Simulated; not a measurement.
# Pulling apart: apex to apex contact, between Ag (111) faces with pyramids, part 4 of 6

When does the contact break, and what does it conduct before?

The experiment to be reproduced. At 4.2 K the conductance histogram of silver contacts is dominated by one sharp peak at 1 G0 (Thijssen et al., Phys. Rev. Lett. (2006), arXiv:cond-mat/0509376).

DFT PBE, plane waves, PAW; relaxation of a junction, electrodes held but for their tips (the session's first sound run).

So far, conductance of the junction (G₀): step 3 (transmission between the leads, displacement -1 Å) 1.02; step 5 (displacement -0.7 Å) 1.01; step 7 (displacement -0.4 Å) 0.989.

**8. Relaxation of the scattering region, displacement -0.1 Å**

This step: DFT PBE, plane waves, PAW; relaxation of a junction, electrodes held but for their tips.

The electrodes are moved to a displacement of -0.1 Å, starting from the last relaxed geometry, with the added length put in thirds behind each tip atom and into one gap between the tips; the free atoms then relax.

The cell differs from the one that the last finished run ended in (c 23.470 → 23.770 Å).

File input.yaml:

```yaml
crystal:
  lattice:
    - [8.8034794258, 0.0, 0.0]
    - [4.4017397129, 7.6240368244, 0.0]
    - [0.0, 0.0, 23.7696358756]
  atoms:
    - { symbol: Ag, position: [0.722222222, 0.722222222, 0.0] }
    - { symbol: Ag, position: [0.722222222, 0.055555556, 0.0] }
    - { symbol: Ag, position: [0.722222222, 0.388888889, 0.0] }
    - { symbol: Ag, position: [0.055555556, 0.722222222, 0.0] }
    - { symbol: Ag, position: [0.055555556, 0.055555556, 0.0] }
    - { symbol: Ag, position: [0.055555556, 0.388888889, 0.0] }
    - { symbol: Ag, position: [0.388888889, 0.722222222, 0.0] }
    - { symbol: Ag, position: [0.388888889, 0.055555556, 0.0] }
    - { symbol: Ag, position: [0.388888889, 0.388888889, 0.0] }
    - { symbol: Ag, position: [0.833333333, 0.833333333, 0.100801023] }
    - { symbol: Ag, position: [0.833333333, 0.166666667, 0.100801023] }
    - { symbol: Ag, position: [0.833333333, 0.5, 0.100801023] }
    - { symbol: Ag, position: [0.166666667, 0.833333333, 0.100801023] }
    - { symbol: Ag, position: [0.166666667, 0.166666667, 0.100801023] }
    - { symbol: Ag, position: [0.166666667, 0.5, 0.100801023] }
    - { symbol: Ag, position: [0.5, 0.833333333, 0.100801023] }
    - { symbol: Ag, position: [0.5, 0.166666667, 0.100801023] }
    - { symbol: Ag, position: [0.5, 0.5, 0.100801023] }
    - { symbol: Ag, position: [0.944444444, 0.944444444, 0.201602046] }
    - { symbol: Ag, position: [0.944444444, 0.277777778, 0.201602046] }
    - { symbol: Ag, position: [0.944444444, 0.611111111, 0.201602046] }
    - { symbol: Ag, position: [0.277777778, 0.944444444, 0.201602046] }
    - { symbol: Ag, position: [0.277777778, 0.277777778, 0.201602046] }
    - { symbol: Ag, position: [0.277777778, 0.611111111, 0.201602046] }
    - { symbol: Ag, position: [0.611111111, 0.944444444, 0.201602046] }
    - { symbol: Ag, position: [0.611111111, 0.277777778, 0.201602046] }
    - { symbol: Ag, position: [0.611111111, 0.611111111, 0.201602046] }
    - { symbol: Ag, position: [0.389420797, 0.389420797, 0.29585104] }
    - { symbol: Ag, position: [0.721158406, 0.389420797, 0.29585104] }
    - { symbol: Ag, position: [0.389420797, 0.721158406, 0.29585104] }
    - { symbol: Ag, position: [0.5, 0.5, 0.391925767] }
    - { symbol: Ag, position: [0.5, 0.5, 0.507273209] }
    - { symbol: Ag, position: [0.610579203, 0.610579203, 0.603347937] }
    - { symbol: Ag, position: [0.278841594, 0.610579203, 0.603347937] }
    - { symbol: Ag, position: [0.610579203, 0.278841594, 0.603347937] }
    - { symbol: Ag, position: [0.388888889, 0.388888889, 0.69759693] }
    - { symbol: Ag, position: [0.388888889, 0.722222222, 0.69759693] }
    - { symbol: Ag, position: [0.388888889, 0.055555556, 0.69759693] }
    - { symbol: Ag, position: [0.722222222, 0.388888889, 0.69759693] }
    - { symbol: Ag, position: [0.722222222, 0.722222222, 0.69759693] }
    - { symbol: Ag, position: [0.722222222, 0.055555556, 0.69759693] }
    - { symbol: Ag, position: [0.055555556, 0.388888889, 0.69759693] }
    - { symbol: Ag, position: [0.055555556, 0.722222222, 0.69759693] }
    - { symbol: Ag, position: [0.055555556, 0.055555556, 0.69759693] }
    - { symbol: Ag, position: [0.5, 0.5, 0.798397954] }
    - { symbol: Ag, position: [0.5, 0.833333333, 0.798397954] }
    - { symbol: Ag, position: [0.5, 0.166666667, 0.798397954] }
    - { symbol: Ag, position: [0.833333333, 0.5, 0.798397954] }
    - { symbol: Ag, position: [0.833333333, 0.833333333, 0.798397954] }
    - { symbol: Ag, position: [0.833333333, 0.166666667, 0.798397954] }
    - { symbol: Ag, position: [0.166666667, 0.5, 0.798397954] }
    - { symbol: Ag, position: [0.166666667, 0.833333333, 0.798397954] }
    - { symbol: Ag, position: [0.166666667, 0.166666667, 0.798397954] }
    - { symbol: Ag, position: [0.611111111, 0.611111111, 0.899198977] }
    - { symbol: Ag, position: [0.611111111, 0.944444444, 0.899198977] }
    - { symbol: Ag, position: [0.611111111, 0.277777778, 0.899198977] }
    - { symbol: Ag, position: [0.944444444, 0.611111111, 0.899198977] }
    - { symbol: Ag, position: [0.944444444, 0.944444444, 0.899198977] }
    - { symbol: Ag, position: [0.944444444, 0.277777778, 0.899198977] }
    - { symbol: Ag, position: [0.277777778, 0.611111111, 0.899198977] }
    - { symbol: Ag, position: [0.277777778, 0.944444444, 0.899198977] }
    - { symbol: Ag, position: [0.277777778, 0.277777778, 0.899198977] }
kpoints:
  mp_grid: { grid: [2, 2, 1] }
scf:
  occupations: { method: fermi_dirac, width: 0.1 }
hamiltonian:
  xc: pbe
relax:
  constraints:
    - { sites: [0, 1, 2, 3, 4, 5, 6, 7, 8, 9, 10, 11, 12, 13, 14, 15, 16, 17, 18, 19, 20, 21, 22, 23, 24, 25, 26, 35, 36, 37, 38, 39, 40, 41, 42, 43, 44, 45, 46, 47, 48, 49, 50, 51, 52, 53, 54, 55, 56, 57, 58, 59, 60, 61] }
  f_tol: 0.06
  max_steps: 35
basis:
  ecutwfc: "350 eV"
```

Run with:

```bash
> dft run input.yaml --threads 8 --pin off --max-ram 20480MiB --backend cpu --events-out ev --progress --plain --runs-dir out
```

Numbers of over 12 decimals in the logs are rounded to 6 here.

What it wrote:

```text
[...]
Crystal: 62 atoms, lattice volume = 1595.372 Å³
Basis set: ecut = 350 eV, 23731 PW (Γ), exchange–correlation on 108×108×300 points (8 copies of the dense FFT grid, shifted against one another)
Bands: 707, of which v1, the nominal top of the filled ones, is band 589 counted from 1 (588 counted from 0)
Symmetry: 12 space group operations
[...]
k-points: 2 of 4
[...]
- { symbol: Ag, position: [0.055556, 0.388889, -1.6129029932879681e-10] }
    - { symbol: Ag, position: [0.388888889, 0.722222222, -1.6129029932879681e-10] }
    - { symbol: Ag, position: [0.388889, 0.055556, -1.6129029932879681e-10] }
[...]
- { symbol: Ag, position: [0.944444, 0.277777778, 0.899199] }
    - { symbol: Ag, position: [0.277778, 0.611111111, 0.899199] }
    - { symbol: Ag, position: [0.277777778, 0.944444444, 0.899199] }
    - { symbol: Ag, position: [0.277778, 0.277777778, 0.899199] }
[key lines of the parts left out:]
SCF converged after 7 iterations
Free energy (F): -470603.002571 eV
Fermi energy:    10.036771 eV
```

Run time: 39 s. Hardware: 8 threads of AMD EPYC 7R43, shared host; peak memory 6.1 GiB.

Relaxation path:

| step | energy less that of the first step (eV) | largest force component (eV/Å) |
| --- | --- | --- |
| 1 | 0.0000 | 0.1436 |
| 2 | -0.0185 | 0.0321 |

Forces are held to the 12 operations that the run works with; a distortion that breaks them can't arise in this run.

The atoms that moved most (Å):

| atom | dx | dy | dz | length |
| --- | --- | --- | --- | --- |
| Ag34 | 0.021 | -0.012 | -0.034 | 0.042 |
| Ag33 | -0.021 | -0.012 | -0.034 | 0.042 |
| Ag35 | 0.000 | 0.024 | -0.034 | 0.042 |
| Ag28 | 0.021 | 0.012 | 0.034 | 0.042 |
| Ag30 | 0.000 | -0.024 | 0.034 | 0.042 |
| Ag29 | -0.021 | 0.012 | 0.034 | 0.042 |
| Ag31 | 0.000 | 0.000 | 0.012 | 0.012 |
| Ag32 | 0.000 | 0.000 | -0.012 | 0.012 |

The largest force component on a free atom ends at 0.032 eV/Å, under the limit of 0.06. 

**9. Transmission between the leads, displacement -0.1 Å**

This step: DFT PBE, plane waves, PAW; transmission of a junction between electrodes.

The transmission is computed for this geometry in the same way.

File input.yaml:

```yaml
crystal:
  lattice:
    - [8.8034794258, 0.0, 0.0]
    - [4.4017397129, 7.6240368244, 0.0]
    - [0.0, 0.0, 23.7696358756]
  atoms:
    - { symbol: Ag, position: [0.722222222, 0.722222222, -2.0e-10] }
    - { symbol: Ag, position: [0.722222222, 0.055555556, -2.0e-10] }
    - { symbol: Ag, position: [0.722222222, 0.388888889, -2.0e-10] }
    - { symbol: Ag, position: [0.055555556, 0.722222222, -2.0e-10] }
    - { symbol: Ag, position: [0.0555555557, 0.0555555557, -2.0e-10] }
    - { symbol: Ag, position: [0.0555555557, 0.3888888887, -2.0e-10] }
    - { symbol: Ag, position: [0.388888889, 0.722222222, -2.0e-10] }
    - { symbol: Ag, position: [0.3888888887, 0.0555555557, -2.0e-10] }
    - { symbol: Ag, position: [0.388888889, 0.388888889, -2.0e-10] }
    - { symbol: Ag, position: [0.8333333333, 0.8333333333, 0.1008010228] }
    - { symbol: Ag, position: [0.833333333, 0.166666667, 0.1008010228] }
    - { symbol: Ag, position: [0.833333333, 0.5, 0.1008010228] }
    - { symbol: Ag, position: [0.166666667, 0.833333333, 0.1008010228] }
    - { symbol: Ag, position: [0.1666666667, 0.1666666667, 0.1008010228] }
    - { symbol: Ag, position: [0.166666667, 0.5, 0.1008010228] }
    - { symbol: Ag, position: [0.5, 0.833333333, 0.1008010228] }
    - { symbol: Ag, position: [0.5, 0.166666667, 0.1008010228] }
    - { symbol: Ag, position: [0.5, 0.5, 0.1008010228] }
    - { symbol: Ag, position: [0.9444444443, 0.9444444443, 0.2016020463] }
    - { symbol: Ag, position: [0.944444444, 0.277777778, 0.2016020463] }
    - { symbol: Ag, position: [0.9444444443, 0.6111111113, 0.2016020463] }
    - { symbol: Ag, position: [0.277777778, 0.944444444, 0.2016020463] }
    - { symbol: Ag, position: [0.277777778, 0.277777778, 0.2016020463] }
    - { symbol: Ag, position: [0.277777778, 0.611111111, 0.2016020463] }
    - { symbol: Ag, position: [0.6111111113, 0.9444444443, 0.2016020463] }
    - { symbol: Ag, position: [0.611111111, 0.277777778, 0.2016020463] }
    - { symbol: Ag, position: [0.611111111, 0.611111111, 0.2016020463] }
    - { symbol: Ag, position: [0.3909991133, 0.3909991133, 0.2972747402] }
    - { symbol: Ag, position: [0.7180017733, 0.3909991133, 0.2972747402] }
    - { symbol: Ag, position: [0.3909991133, 0.7180017733, 0.2972747402] }
    - { symbol: Ag, position: [0.5, 0.5, 0.3924497111] }
    - { symbol: Ag, position: [0.5, 0.5, 0.5067492656] }
    - { symbol: Ag, position: [0.6090008867, 0.6090008867, 0.6019242364] }
    - { symbol: Ag, position: [0.2819982267, 0.6090008867, 0.6019242364] }
    - { symbol: Ag, position: [0.6090008867, 0.2819982267, 0.6019242364] }
    - { symbol: Ag, position: [0.388888889, 0.388888889, 0.6975969303] }
    - { symbol: Ag, position: [0.388888889, 0.722222222, 0.6975969303] }
    - { symbol: Ag, position: [0.3888888887, 0.0555555557, 0.6975969303] }
    - { symbol: Ag, position: [0.722222222, 0.388888889, 0.6975969303] }
    - { symbol: Ag, position: [0.722222222, 0.722222222, 0.6975969303] }
    - { symbol: Ag, position: [0.722222222, 0.055555556, 0.6975969303] }
    - { symbol: Ag, position: [0.0555555557, 0.3888888887, 0.6975969303] }
    - { symbol: Ag, position: [0.055555556, 0.722222222, 0.6975969303] }
    - { symbol: Ag, position: [0.0555555557, 0.0555555557, 0.6975969303] }
    - { symbol: Ag, position: [0.5, 0.5, 0.7983979538] }
    - { symbol: Ag, position: [0.5, 0.833333333, 0.7983979538] }
    - { symbol: Ag, position: [0.5, 0.166666667, 0.7983979538] }
    - { symbol: Ag, position: [0.833333333, 0.5, 0.7983979538] }
    - { symbol: Ag, position: [0.8333333333, 0.8333333333, 0.7983979538] }
    - { symbol: Ag, position: [0.833333333, 0.166666667, 0.7983979538] }
    - { symbol: Ag, position: [0.166666667, 0.5, 0.7983979538] }
    - { symbol: Ag, position: [0.166666667, 0.833333333, 0.7983979538] }
    - { symbol: Ag, position: [0.1666666667, 0.1666666667, 0.7983979538] }
    - { symbol: Ag, position: [0.611111111, 0.611111111, 0.8991989768] }
    - { symbol: Ag, position: [0.6111111113, 0.9444444443, 0.8991989768] }
    - { symbol: Ag, position: [0.611111111, 0.277777778, 0.8991989768] }
    - { symbol: Ag, position: [0.9444444443, 0.6111111113, 0.8991989768] }
    - { symbol: Ag, position: [0.9444444443, 0.9444444443, 0.8991989768] }
    - { symbol: Ag, position: [0.944444444, 0.277777778, 0.8991989768] }
    - { symbol: Ag, position: [0.277777778, 0.611111111, 0.8991989768] }
    - { symbol: Ag, position: [0.277777778, 0.944444444, 0.8991989768] }
    - { symbol: Ag, position: [0.277777778, 0.277777778, 0.8991989768] }
kpoints:
  mp_grid: { grid: [4, 4, 1] }
scf:
  occupations: { method: fermi_dirac, width: 0.1 }
hamiltonian:
  xc: pbe
output:
  transmission:
    leads: [[53, 0]]
    e_range: [-0.28, 0.28]
    de: 0.035
    kmesh: [4, 4]
  write_potential: true
  write_density: true
  volumetric_format: npy
```

What it wrote:

```text
[...]
Crystal: 62 atoms, lattice volume = 1595.372 Å³
Basis set: ecut = 420 eV, 31225 PW (Γ)
Bands: 707, of which v1, the nominal top of the filled ones, is band 589 counted from 1 (588 counted from 0)
Symmetry: 12 space group operations
[...]
k-points: 4 of 16
[...]
--- Transmission ---
  basis      : 583 plane waves across, 30 finite elements along
  points     : 4, standing for a mesh of 4 x 4
[...]
filled         : 9.4 meV over the level at which it is neutral
    channels       : 7.687500e0 a spin
[...]
junction   : crystal 0 to crystal 0, -0.50 to 20.87 Å
    transmission   : 9.679642e-1 a spin
[...]
resistance     : 7.8041e-3 Ω µm² beyond half of each lead's own
[key lines of the parts left out:]
SCF converged after 8 iterations
Free energy (F): -470604.906369 eV
Fermi energy:    10.020149 eV
```

Elapsed: 13 min, on 8 threads; peak memory 15 GiB; 89 min of CPU time.

The conductance is 0.970 G₀. The conductance is 0.98 times that of the last run that gave one. The lead's Hamiltonian steps by 24.0 meV, which the program lets pass, though it counts in the error estimate. The largest term of the program's error estimate is 17 %, from the k-mesh.

**10. Relaxation of the scattering region, displacement 0.3 Å**

This step: DFT PBE, plane waves, PAW; relaxation of a junction, electrodes held but for their tips.

The electrodes are moved to a displacement of 0.3 Å, starting from the last relaxed geometry, with the added length put in thirds behind each tip atom and into one gap between the tips; the free atoms then relax.

The cell differs from the one that the last finished run ended in (c 23.770 → 24.170 Å).

File input.yaml:

```yaml
crystal:
  lattice:
    - [8.8034794258, 0.0, 0.0]
    - [4.4017397129, 7.6240368244, 0.0]
    - [0.0, 0.0, 24.1696358756]
  atoms:
    - { symbol: Ag, position: [0.722222222, 0.722222222, 0.0] }
    - { symbol: Ag, position: [0.722222222, 0.055555556, 0.0] }
    - { symbol: Ag, position: [0.722222222, 0.388888889, 0.0] }
    - { symbol: Ag, position: [0.055555556, 0.722222222, 0.0] }
    - { symbol: Ag, position: [0.055555556, 0.055555556, 0.0] }
    - { symbol: Ag, position: [0.055555556, 0.388888889, 0.0] }
    - { symbol: Ag, position: [0.388888889, 0.722222222, 0.0] }
    - { symbol: Ag, position: [0.388888889, 0.055555556, 0.0] }
    - { symbol: Ag, position: [0.388888889, 0.388888889, 0.0] }
    - { symbol: Ag, position: [0.833333333, 0.833333333, 0.099132797] }
    - { symbol: Ag, position: [0.833333333, 0.166666667, 0.099132797] }
    - { symbol: Ag, position: [0.833333333, 0.5, 0.099132797] }
    - { symbol: Ag, position: [0.166666667, 0.833333333, 0.099132797] }
    - { symbol: Ag, position: [0.166666667, 0.166666667, 0.099132797] }
    - { symbol: Ag, position: [0.166666667, 0.5, 0.099132797] }
    - { symbol: Ag, position: [0.5, 0.833333333, 0.099132797] }
    - { symbol: Ag, position: [0.5, 0.166666667, 0.099132797] }
    - { symbol: Ag, position: [0.5, 0.5, 0.099132797] }
    - { symbol: Ag, position: [0.944444444, 0.944444444, 0.198265595] }
    - { symbol: Ag, position: [0.944444444, 0.277777778, 0.198265595] }
    - { symbol: Ag, position: [0.944444444, 0.611111111, 0.198265595] }
    - { symbol: Ag, position: [0.277777778, 0.944444444, 0.198265595] }
    - { symbol: Ag, position: [0.277777778, 0.277777778, 0.198265595] }
    - { symbol: Ag, position: [0.277777778, 0.611111111, 0.198265595] }
    - { symbol: Ag, position: [0.611111111, 0.944444444, 0.198265595] }
    - { symbol: Ag, position: [0.611111111, 0.277777778, 0.198265595] }
    - { symbol: Ag, position: [0.611111111, 0.611111111, 0.198265595] }
    - { symbol: Ag, position: [0.390999113, 0.390999113, 0.292354935] }
    - { symbol: Ag, position: [0.718001773, 0.390999113, 0.292354935] }
    - { symbol: Ag, position: [0.390999113, 0.718001773, 0.292354935] }
    - { symbol: Ag, position: [0.5, 0.5, 0.391471353] }
    - { symbol: Ag, position: [0.5, 0.5, 0.509395849] }
    - { symbol: Ag, position: [0.609000887, 0.609000887, 0.608512267] }
    - { symbol: Ag, position: [0.281998227, 0.609000887, 0.608512267] }
    - { symbol: Ag, position: [0.609000887, 0.281998227, 0.608512267] }
    - { symbol: Ag, position: [0.388888889, 0.388888889, 0.702601608] }
    - { symbol: Ag, position: [0.388888889, 0.722222222, 0.702601608] }
    - { symbol: Ag, position: [0.388888889, 0.055555556, 0.702601608] }
    - { symbol: Ag, position: [0.722222222, 0.388888889, 0.702601608] }
    - { symbol: Ag, position: [0.722222222, 0.722222222, 0.702601608] }
    - { symbol: Ag, position: [0.722222222, 0.055555556, 0.702601608] }
    - { symbol: Ag, position: [0.055555556, 0.388888889, 0.702601608] }
    - { symbol: Ag, position: [0.055555556, 0.722222222, 0.702601608] }
    - { symbol: Ag, position: [0.055555556, 0.055555556, 0.702601608] }
    - { symbol: Ag, position: [0.5, 0.5, 0.801734405] }
    - { symbol: Ag, position: [0.5, 0.833333333, 0.801734405] }
    - { symbol: Ag, position: [0.5, 0.166666667, 0.801734405] }
    - { symbol: Ag, position: [0.833333333, 0.5, 0.801734405] }
    - { symbol: Ag, position: [0.833333333, 0.833333333, 0.801734405] }
    - { symbol: Ag, position: [0.833333333, 0.166666667, 0.801734405] }
    - { symbol: Ag, position: [0.166666667, 0.5, 0.801734405] }
    - { symbol: Ag, position: [0.166666667, 0.833333333, 0.801734405] }
    - { symbol: Ag, position: [0.166666667, 0.166666667, 0.801734405] }
    - { symbol: Ag, position: [0.611111111, 0.611111111, 0.900867203] }
    - { symbol: Ag, position: [0.611111111, 0.944444444, 0.900867203] }
    - { symbol: Ag, position: [0.611111111, 0.277777778, 0.900867203] }
    - { symbol: Ag, position: [0.944444444, 0.611111111, 0.900867203] }
    - { symbol: Ag, position: [0.944444444, 0.944444444, 0.900867203] }
    - { symbol: Ag, position: [0.944444444, 0.277777778, 0.900867203] }
    - { symbol: Ag, position: [0.277777778, 0.611111111, 0.900867203] }
    - { symbol: Ag, position: [0.277777778, 0.944444444, 0.900867203] }
    - { symbol: Ag, position: [0.277777778, 0.277777778, 0.900867203] }
kpoints:
  mp_grid: { grid: [2, 2, 1] }
scf:
  occupations: { method: fermi_dirac, width: 0.1 }
hamiltonian:
  xc: pbe
relax:
  constraints:
    - { sites: [0, 1, 2, 3, 4, 5, 6, 7, 8, 9, 10, 11, 12, 13, 14, 15, 16, 17, 18, 19, 20, 21, 22, 23, 24, 25, 26, 35, 36, 37, 38, 39, 40, 41, 42, 43, 44, 45, 46, 47, 48, 49, 50, 51, 52, 53, 54, 55, 56, 57, 58, 59, 60, 61] }
  f_tol: 0.06
  max_steps: 35
basis:
  ecutwfc: "350 eV"
```

What it wrote:

```text
[...]
Crystal: 62 atoms, lattice volume = 1622.219 Å³
Basis set: ecut = 350 eV, 24211 PW (Γ), exchange–correlation on 108×108×300 points (8 copies of the dense FFT grid, shifted against one another)
Bands: 707, of which v1, the nominal top of the filled ones, is band 589 counted from 1 (588 counted from 0)
Symmetry: 12 space group operations
[...]
k-points: 2 of 4
[...]
- { symbol: Ag, position: [0.055556, 0.388889, -2.0967741141023873e-10] }
    - { symbol: Ag, position: [0.388888889, 0.722222222, -2.0967741141023873e-10] }
    - { symbol: Ag, position: [0.388889, 0.055556, -2.0967741141023873e-10] }
[...]
- { symbol: Ag, position: [0.944444, 0.277777778, 0.900867] }
    - { symbol: Ag, position: [0.277778, 0.611111111, 0.900867] }
    - { symbol: Ag, position: [0.277777778, 0.944444444, 0.900867] }
    - { symbol: Ag, position: [0.277778, 0.277777778, 0.900867] }
[key lines of the parts left out:]
SCF converged after 7 iterations
Free energy (F): -470602.876292 eV
Fermi energy:    9.797910 eV
```

Wall time 39 s (8 threads); peak memory 6.2 GiB; 4.9 min of CPU time.

The largest force component on a free atom ends at 0.030 eV/Å, under the limit of 0.06. 

(Part 4 of 6 ends here.)

[Logs are printed without paths, hosts, clocks, repeated set-up lines and the standing remarks that a program may print on its own settings, such as how far it seeks lower states.]

[Hosts, paths, dates, database ids (printed as entryN), source tags and the programs' standing remarks are cut or masked in the printed files.]
